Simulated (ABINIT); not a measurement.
# GaP (F-43m): G0W0 with and without spin-orbit coupling

Aim: spinor G0W0 for GaP (F-43m) beside the scalar-relativistic result.

Calculated with ABINIT 10.8.3; PBE and many-body steps on it, plane waves.

**The experiments to reproduce.**

- Gap 2.25 ± 0.04 eV: optical gap from Tauc plot (fundamental, indirect); spectroscopic ellipsometry, Tauc-Lorentz fit and Tauc plot; 300 K; film (GaP layer on Si reference sample) on Si (“Assessment of GaPSb/Si tandem material association properties for photoelectrochemical cells”, 2020, arxiv:2002.02774).

This is a report of a sequence of runs, with most program output left out.

## Step 1: The starting structure

Symmetry: F-43m, No. 216, cubic system. Conventional cell: a = 5.450 Å, b = 5.450 Å, c = 5.450 Å, α = 90.00°, β = 90.00°, γ = 90.00°. Nearest to Ga lie 4 P at 2.36 Å. Nearest to P lie 4 Ga at 2.36 Å. Farther neighbours are not listed.

The cell and positions come from the Crystallography Open Database and are kept as given unless a step says otherwise.

## Step 2: Empty states on the mesh, 4×4×4 mesh, 99 bands

This step: ABINIT 10.8.3; DFT, PBE, plane waves, norm-conserving pseudopotentials.

The sums over transitions need many empty states on a uniform mesh; this step solves for them.

Input file run.abi:

```
acell 3*1.0 Angstrom
rprim 
  0.000000000000 2.725250000000 2.725250000000
  2.725250000000 0.000000000000 2.725250000000
  2.725250000000 2.725250000000 0.000000000000
ntypat 2
znucl 31 15
natom 2
typat 1 2
xred 
  0.000000000000 0.000000000000 0.000000000000
  0.250000000000 0.250000000000 0.250000000000
pp_dirpath "pseudos"
pseudos "Ga.upf, P.upf"
ecut 45
ngkpt 4 4 4
nshiftk 1
shiftk 0 0 0
kptopt 1
chksymbreak 0
iscf -2
irdden 1
istwfk *1
nband 99
nbdbuf 8
tolwfr 1e-09
nstep 60
prtvol 0
indata_prefix "in"
outdata_prefix "out"
tmpdata_prefix "tmp"
```

Command:

```
OMP_NUM_THREADS=1 mpirun -n 8 abinit run.abi > log
```

The job ended after 12 s (8 MPI ranks of Arm Neoverse V2, shared host; peak memory 0.57 GiB).

Numbers from this step:

```
gap                                                           : 1.653 eV
k of the valence top                                          : 0, 0, 0
k of the conduction bottom                                    : 0.5, 0.5, 0
least direct gap                                              : 1.809 eV
k points computed                                             : 8
lowest point of the top converged band, above the valence top : 78.6020 eV
```

On this mesh the gap is 1.653 eV.

The density comes from a self-consistent run that is not shown.

## Step 3: Screening, 4×4×4 mesh, 91 bands, screening to 149.7 eV

The RPA dielectric matrix is built and inverted for each q.

This step: RPA screening on PBE, plane waves, norm-conserving pseudopotentials.

run.abi: that of step 2 with these lines changed.

```diff
@@ -20,10 +20,11 @@
 chksymbreak 0
-iscf -2
-irdden 1
 istwfk *1
-nband 99
-nbdbuf 8
-tolwfr 1e-09
-nstep 60
-prtvol 0
+occopt 1
+irdwfk 1
+optdriver 3
+nband 91
+ecuteps 5.5
+inclvkb 0
+awtr 1
+symchi 1
 indata_prefix "in"
```

Run time: 10 s. Hardware: 8 MPI ranks; peak memory 1.3 GiB.

Numbers from this step:

```yaml
eps_infinity_with_local_fields_on_this_mesh_along_the_program_s_q_direction: 21.26
the_same_without_local_fields: 23.18
plasma_frequency: 29.76 eV
plane_waves_in_the_screening_matrix: 169
```

Local fields lower ε∞ by 8 %. On a Γ-centred mesh this coarse the value itself is usually too large, while a short band sum pulls it down.

## Step 4: Scalar-relativistic

The self-energy is evaluated for the states that the input lists, and the levels follow from it, in one-shot runs by the linearised quasiparticle equation.

This step: G0W0 on PBE, plane waves, norm-conserving pseudopotentials.

run.abi: that of step 3 with these lines changed.

```diff
@@ -23,8 +23,17 @@
 irdwfk 1
-optdriver 3
+optdriver 4
 nband 91
+gwcalctyp 0
+ecutsigx 45
+symsigma 1
+nkptgw 2
+kptgw 
+  0.0000000000 0.0000000000 0.0000000000
+  0.5000000000 0.5000000000 0.0000000000
+bdgw 
+  11 17
+  12 15
 ecuteps 5.5
-inclvkb 0
-awtr 1
-symchi 1
+irdscr 1
+ppmodel 1
 indata_prefix "in"
```

The job ended after 4.2 s (8 MPI ranks; peak memory 1.2 GiB; 33 s of CPU time).

Numbers from this step:

* G0W0 gap on the points computed: 2.186 eV
* starting gap on the mesh: 1.653 eV
* k of the valence top: 0, 0, 0
* k of the conduction bottom: 0.5, 0.5, 0
* Z at the valence top: 0.788
* Z at the conduction bottom: 0.813
* least direct G0W0 gap on the computed points: 2.66 eV

The gap on the mesh goes from 1.65 eV to 2.19 eV, a correction of +0.53 eV.

## Step 5: Empty states on the mesh, 4×4×4 mesh, 200 bands

This step: DFT, PBE with spin-orbit coupling, plane waves, norm-conserving pseudopotentials.

run.abi: that of step 4 with these lines changed.

```diff
@@ -15,2 +15,3 @@
 ecut 45
+nspinor 2
 ngkpt 4 4 4
@@ -20,20 +21,10 @@
 chksymbreak 0
+iscf -2
+irdden 1
 istwfk *1
-occopt 1
-irdwfk 1
-optdriver 4
-nband 91
-gwcalctyp 0
-ecutsigx 45
-symsigma 1
-nkptgw 2
-kptgw 
-  0.0000000000 0.0000000000 0.0000000000
-  0.5000000000 0.5000000000 0.0000000000
-bdgw 
-  11 17
-  12 15
-ecuteps 5.5
-irdscr 1
-ppmodel 1
+nband 200
+nbdbuf 18
+tolwfr 1e-09
+nstep 60
+prtvol 0
 indata_prefix "in"
```

The job ended after 66 s (8 MPI ranks; peak memory 0.88 GiB).

This step gave:

| Item | Value |
| --- | --- |
| gap | 1.624 eV |
| k of the valence top | 0, 0, 0 |
| k of the conduction bottom | 0.5, 0.5, 0 |
| least direct gap | 1.783 eV |
| k points computed | 8 |
| lowest point of the top converged band, above the valence top | 78.5443 eV |

On this mesh the gap is 1.624 eV.

The density comes from a self-consistent run that is not shown, made with spin-orbit coupling and fully relativistic files.

## Step 6: Screening, 4×4×4 mesh, 182 bands, screening to 149.7 eV

This step: RPA screening on PBE with spin-orbit coupling, plane waves, norm-conserving pseudopotentials.

run.abi: that of step 5 with these lines changed.

```diff
@@ -21,10 +21,11 @@
 chksymbreak 0
-iscf -2
-irdden 1
 istwfk *1
-nband 200
-nbdbuf 18
-tolwfr 1e-09
-nstep 60
-prtvol 0
+occopt 1
+irdwfk 1
+optdriver 3
+nband 182
+ecuteps 5.5
+inclvkb 0
+awtr 1
+symchi 1
 indata_prefix "in"
```

Elapsed: 90 s, on 8 MPI ranks; peak memory 3.4 GiB.

Numbers from this step:

```
ε∞ with local fields, on this mesh, along the program's q direction : 21.26
the same without local fields                                       : 23.18
plasma frequency                                                    : 29.76 eV
plane waves in the screening matrix                                 : 169
```

## Step 7: With spin-orbit coupling

This step: G0W0 on PBE with spin-orbit coupling, plane waves, norm-conserving pseudopotentials.

run.abi: that of step 6 with these lines changed.

```diff
@@ -24,8 +24,17 @@
 irdwfk 1
-optdriver 3
+optdriver 4
 nband 182
+gwcalctyp 0
+ecutsigx 45
+symsigma 0
+nkptgw 2
+kptgw 
+  0.0000000000 0.0000000000 0.0000000000
+  0.5000000000 0.5000000000 0.0000000000
+bdgw 
+  23 30
+  23 30
 ecuteps 5.5
-inclvkb 0
-awtr 1
-symchi 1
+irdscr 1
+ppmodel 1
 indata_prefix "in"
```

Elapsed: 82 s, on 8 MPI ranks; peak memory 2.3 GiB.

Numbers from this step:

```
G0W0 gap on the points computed              : 2.16 eV
starting gap on the mesh                     : 1.624 eV
k of the valence top                         : 0, 0, 0
k of the conduction bottom                   : 0.5, 0.5, 0
Z at the valence top                         : 0.788
Z at the conduction bottom                   : 0.813
least direct G0W0 gap on the computed points : 2.636 eV
```

Against G0W0 in ABINIT (4×4×4 mesh, 91 bands, screening to 149.7 eV, Godby-Needs plasmon pole), the gap moves by −0.026 eV.

## Step 8: Side by side

Times are wall times on 8 MPI ranks of Arm Neoverse V2, shared host, good to a factor of about two. A run's time includes the screening step that it read.

| run | mesh | bands | screening cutoff (eV) | DFT gap (eV) | gap on the mesh (eV) | direct (eV) | ε∞ used | time |
| --- | --- | --- | --- | --- | --- | --- | --- | --- |
| scalar-relativistic | 4×4×4 | 91 | 149.7 | 1.653 | 2.186 | 2.660 | 21.26 | 14 s |
| with spin-orbit coupling | 4×4×4 | 182 | 149.7 | 1.624 | 2.160 | 2.636 | 21.26 | 2.9 min |

## Step 9: Results

| Property | Result |
| --- | --- |
| scalar-relativistic | 2.186 eV |
| with spin-orbit coupling | 2.160 eV |
| known limits | not at the basis limit; screening head approximate; no spin-orbit coupling in some runs; coarse k mesh |

**Reading.** With spin-orbit coupling: −0.026 eV against scalar-relativistic, −0.029 eV of it in the start. Against experiment, by with spin-orbit coupling: the gap of 2.16 eV lies −0.09 eV from the measured 2.25 ± 0.04 eV (indirect, 300 K, on Si, 2020). These are gaps on the mesh, at modest bands and cutoff. The calculation has static nuclei and no excitons; a measured gap holds zero-point and thermal motion, which mostly lowers it. Bands and cutoff are finite, so the gap is not at the basis limit. The miss can reach some tenths of an eV and take either sign; the mesh is an error of its own. In the G0W0 runs levels were corrected at 2 k points alone, so a gap called «on the mesh» is the least over those, and an edge elsewhere would be missed. The 4×4×4 mesh is coarse for this cell, which bears on the long-range parts of exchange and screening. The long-wavelength limit of the screening leaves out the non-local commutator, which shifts ε∞.

[Paths, hosts, dates, memory and timing lines, banners, echoed tables and standing remarks are left out of the program output.]

[Logs are printed without paths, hosts, clocks, repeated set-up lines and the standing remarks that a program may print on its own settings, such as how far it seeks lower states.]

[Runs of the session that timed out or met a known fault of the program may be left out.]

[Hosts, paths, dates, database ids (printed as entryN), source tags and the programs' standing remarks are cut or masked in the printed files.]

[G0W0 gaps are taken among the corrected bands and points alone; a level outside them can change the order at an edge.]

[Where the unnamed code stands beside ABINIT at settings called matched, ABINIT's density can come from a denser mesh and the files from another edition; pairs whose starting gaps differed by over 0.03 eV were left out, so agreement reads better than it is.]
